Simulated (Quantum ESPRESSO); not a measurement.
## Rhodium: heat capacity C_V against temperature, fitted and tested on a withheld row

The database entry behind the starting cell differs from later determinations by our own check (an axis about 0.2 % short against later determinations), so it need not match the best structure at ambient conditions.

System: Rhodium, 1 Rh in the cell, space group Fm-3m. Cell as run: a = 2.656, b = 2.656, c = 2.656 Å, angles 60.0, 60.0, 60.0°, 1 atoms. From the study “Rhodium (Fm-3m): phonons and their coupling to the electrons”.

Method: DFT LDA, scalar-relativistic, plane waves, PseudoDojo norm-conserving pseudopotentials (Quantum ESPRESSO 7.5). Settings shared by all rows: cutoff 88 Ry, 16×16×16 k-mesh, Marzari-Vanderbilt occupations, smearing width 0.02 Ry, 4×4×4 q-mesh, acoustic sum rule “crystal”, DOS mesh 21×21×21. These are harmonic frequencies at zero temperature: anharmonic shifts and linewidths and thermal expansion are left out.

Harmonic thermodynamic functions per atom, summed over the density of states scaled to three modes an atom; melting is ignored.

Results; the value marked ? is withheld:

```
temperature (K)  heat capacity C_V (J/mol-atom/K)
              0                              0.00
             50                              4.47
            100                             14.41
            200                             21.49
            300                                 ?
            400                             24.01
            500                             24.34
            600                             24.52
            700                             24.63
            800                             24.70
            900                             24.76
           1000                             24.79
```

Q: Fit the rows given and predict the heat capacity C_V at temperature = 300 K.

**Law.** At high temperature the harmonic heat capacity approaches 3R as C_V = 3R (1 − Θ²/20T² + b/T⁴), a parabola in 1/T², with Θ the second-moment Debye temperature. Only rows above 0.85 × 3R are used. In symbols, C_V = c0 + c1 w + c2 w², w = 10⁴/T², with heat capacity C_V in J/mol-atom/K.

**Fit.** Least squares on 8 rows gives c0 = 24.942, c1 = -15.3012 and c2 = 5.9742.

```
temperature (K)         w  computed     fit  computed − fit
            200      0.25     21.49  21.490           0.000
            400    0.0625     24.01  24.009           0.001
            500      0.04     24.34  24.340           0.000
            600  0.027778     24.52  24.522          -0.002
            700  0.020408     24.63  24.632          -0.002
            800  0.015625     24.70  24.704          -0.004
            900  0.012346     24.76  24.754           0.006
           1000      0.01     24.79  24.790           0.000
```

The intercept, 24.94, stands against 3R = 24.94 J/(mol K). From the linear term, Θ = √(−20 × 10⁴ c1 / c0) = 350 K.

**Prediction.** At temperature = 300 K, w = 0.11111, so the law predicts 23.316 J/mol-atom/K. The computed value is 23.32 J/mol-atom/K, within one unit of its last digit of the prediction. The row lies between fitted rows, so this is an interpolation. The miss is of the size of the rounding of the printed values.

Wall times in the study that this comes from, which may hold more runs than are used here (LDA, Rh, 1 atom, k-mesh 16×16×16, cutoff 88 Ry, q-mesh 4×4×4), on shared hosts:

| program | run | hardware | wall time |
| --- | --- | --- | --- |
| Quantum ESPRESSO's ph.x | phonons by linear response | 4 MPI ranks of Arm Neoverse V2 | 53 min |
| Quantum ESPRESSO's matdyn.x | phonon density of states, Eliashberg function | 1 thread of Arm Neoverse V2 | 36 s |

Each time is that of one step. Some steps read the files of earlier runs, which need not all be listed here.

[Host names and launcher messages were left out of these logs when they were recorded.]

[Logs are printed without paths, hosts, clocks, repeated set-up lines and the standing remarks that a program may print on its own settings, such as how far it seeks lower states.]

[Hosts, paths, dates, database ids (printed as entryN), source tags and the programs' standing remarks are cut or masked in the printed files.]
